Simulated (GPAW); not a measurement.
Consider AlHO2 (delta-AlOOH, Pmn2_1).

```xyz
8
Lattice="2.8320 0.0000 0.0000 0.0000 4.2242 0.0000 0.0000 0.0000 4.7125" Properties=species:S:1:pos:R:3 pbc="T T T"
Al    1.4160    1.1612    2.3562
Al    0.0000    3.0629    0.0000
O     1.4160    4.2208    4.0197
O     0.0000    0.0034    1.6635
O     1.4160    2.1066    0.7351
O     0.0000    2.1176    3.0914
H     1.4160    0.8440    4.6342
H     0.0000    3.3802    2.2780
```

Absorber: atom 3, with 1 H at 1.05 Å, 2 Al at 1.96 Å and 1 Al at 2.03 Å (distorted tetrahedral, site symmetry m). Method: GPAW, LDA, full core hole (charged cell), 32-atom cell with 6.3 Å between holes, 3×3×3 k points, dipole transitions, Gaussian full width 0.9 eV up to 4 eV, rising linearly to 3.5 eV at 25 eV.

What does the O K edge look like?

Main maxima up to 24 eV above the zero (height): 3.4 eV (4.45), 6.7 eV (2.11) and 21.8 eV (0.59). A K edge sees empty p states on the absorber. The total-energy difference plus the lowest empty eigenvalue puts the zero at 538.65 eV. One term is added: -8.83 eV, since the hole is spin-paired here and a spin-polarised one costs that much less in the free atom (computed apart). The photon energy is then 529.82 eV. The functional and the charged cell's background leave an error in such absolute values: in the free atom LDA prices this hole 4.1 eV below PBE (computed apart), and PBE is itself good to a few eV.

The O K spectrum (energy from the lowest empty level; intensity scaled to a mean of 1 over the first 20 eV; polarised curves are means over the symmetry-equivalent atoms):

| E (eV) | isotropic | ε ∥ x | ε ∥ y | ε ∥ z |
| --- | --- | --- | --- | --- |
| -2.0 | 0.00 | 0.00 | 0.00 | 0.00 |
| -1.4 | 0.00 | 0.00 | 0.00 | 0.00 |
| -0.8 | 0.00 | 0.00 | 0.00 | 0.00 |
| -0.2 | 0.00 | 0.00 | 0.00 | 0.00 |
| 0.4 | 0.03 | 0.02 | 0.04 | 0.04 |
| 1.0 | 0.16 | 0.07 | 0.19 | 0.21 |
| 1.6 | 0.25 | 0.08 | 0.33 | 0.34 |
| 2.2 | 1.08 | 0.97 | 1.07 | 1.18 |
| 2.8 | 3.20 | 2.93 | 3.17 | 3.49 |
| 3.4 | 4.45 | 4.27 | 4.85 | 4.22 |
| 4.0 | 2.95 | 2.64 | 3.58 | 2.64 |
| 4.6 | 2.48 | 1.92 | 3.34 | 2.17 |
| 5.2 | 2.05 | 1.62 | 2.12 | 2.42 |
| 5.8 | 1.88 | 1.40 | 1.91 | 2.32 |
| 6.4 | 2.07 | 1.53 | 2.60 | 2.08 |
| 7.0 | 2.04 | 1.67 | 2.60 | 1.86 |
| 7.6 | 1.58 | 1.27 | 2.14 | 1.34 |
| 8.2 | 1.10 | 0.85 | 1.52 | 0.93 |
| 8.8 | 0.80 | 0.74 | 0.97 | 0.70 |
| 9.4 | 0.61 | 0.65 | 0.66 | 0.53 |
| 10.0 | 0.48 | 0.50 | 0.50 | 0.46 |
| 10.6 | 0.37 | 0.36 | 0.34 | 0.41 |
| 11.2 | 0.27 | 0.27 | 0.20 | 0.34 |
| 11.8 | 0.21 | 0.26 | 0.12 | 0.26 |
| 12.4 | 0.21 | 0.34 | 0.09 | 0.21 |
| 13.0 | 0.26 | 0.47 | 0.09 | 0.22 |
| 13.6 | 0.31 | 0.55 | 0.12 | 0.26 |
| 14.2 | 0.34 | 0.54 | 0.16 | 0.32 |
| 14.8 | 0.36 | 0.48 | 0.23 | 0.37 |
| 15.4 | 0.37 | 0.41 | 0.31 | 0.40 |
| 16.0 | 0.39 | 0.37 | 0.39 | 0.41 |
| 16.6 | 0.41 | 0.35 | 0.46 | 0.42 |
| 17.2 | 0.43 | 0.36 | 0.50 | 0.44 |
| 17.8 | 0.46 | 0.39 | 0.53 | 0.46 |
| 18.4 | 0.48 | 0.44 | 0.54 | 0.47 |
| 19.0 | 0.51 | 0.50 | 0.54 | 0.48 |
| 19.6 | 0.53 | 0.55 | 0.54 | 0.50 |
| 20.2 | 0.55 | 0.59 | 0.54 | 0.53 |
| 20.8 | 0.57 | 0.63 | 0.54 | 0.55 |
| 21.4 | 0.59 | 0.66 | 0.54 | 0.57 |
| 22.0 | 0.59 | 0.66 | 0.55 | 0.56 |
| 22.6 | 0.57 | 0.65 | 0.54 | 0.53 |
| 23.2 | 0.54 | 0.62 | 0.51 | 0.49 |
| 23.8 | 0.49 | 0.58 | 0.46 | 0.45 |
| 24.4 | 0.46 | 0.55 | 0.41 | 0.42 |
| 25.0 | 0.44 | 0.54 | 0.38 | 0.41 |
| 25.6 | 0.45 | 0.55 | 0.37 | 0.42 |
| 26.2 | 0.47 | 0.59 | 0.38 | 0.44 |
| 26.8 | 0.49 | 0.62 | 0.39 | 0.46 |
| 27.4 | 0.52 | 0.66 | 0.41 | 0.48 |
| 28.0 | 0.54 | 0.68 | 0.43 | 0.51 |

The crystal has 2 inequivalent O sites and not all are shown here, while a measurement adds them all. The holes are only 6.3 Å apart, so the shape is probably not converged with cell size; no larger cell was run here. The mesh is coarse (0.38 Å⁻¹ between points), so small maxima may be mesh ripples. The structure is a published determination, not relaxed.

Wall times of the underlying runs (GPAW, LDA, AlHO2, cutoff 500 eV), all on 4 MPI ranks of Arm Neoverse V2, shared host:

| run | atoms | k-mesh | spectrum's k-mesh | empty bands | core hole | wall time |
| --- | --- | --- | --- | --- | --- | --- |
| SCF | 8 | 9×6×5 | – | – | – | 12 s |
| core-level spectrum | 32 | 3×3×3 | 3×3×3 | 137 | FCH | 3.7 min |

[Banner, clock and machine lines of the logs are left out without a mark of their own.]

[Logs are printed without paths, hosts, clocks, repeated set-up lines and the standing remarks that a program may print on its own settings, such as how far it seeks lower states.]

[Hosts, paths, dates, database ids (printed as entryN), source tags and the programs' standing remarks are cut or masked in the printed files.]

[Lists of maxima count a maximum above −3 eV only where it reaches 4 % of the highest in the window and stands out from its surroundings by 2 % of it (1.5 % where it reaches 55 %); shoulders and weaker maxima are passed over, and of the rest the first, up to two pre-edge ones and the few strongest are named.]
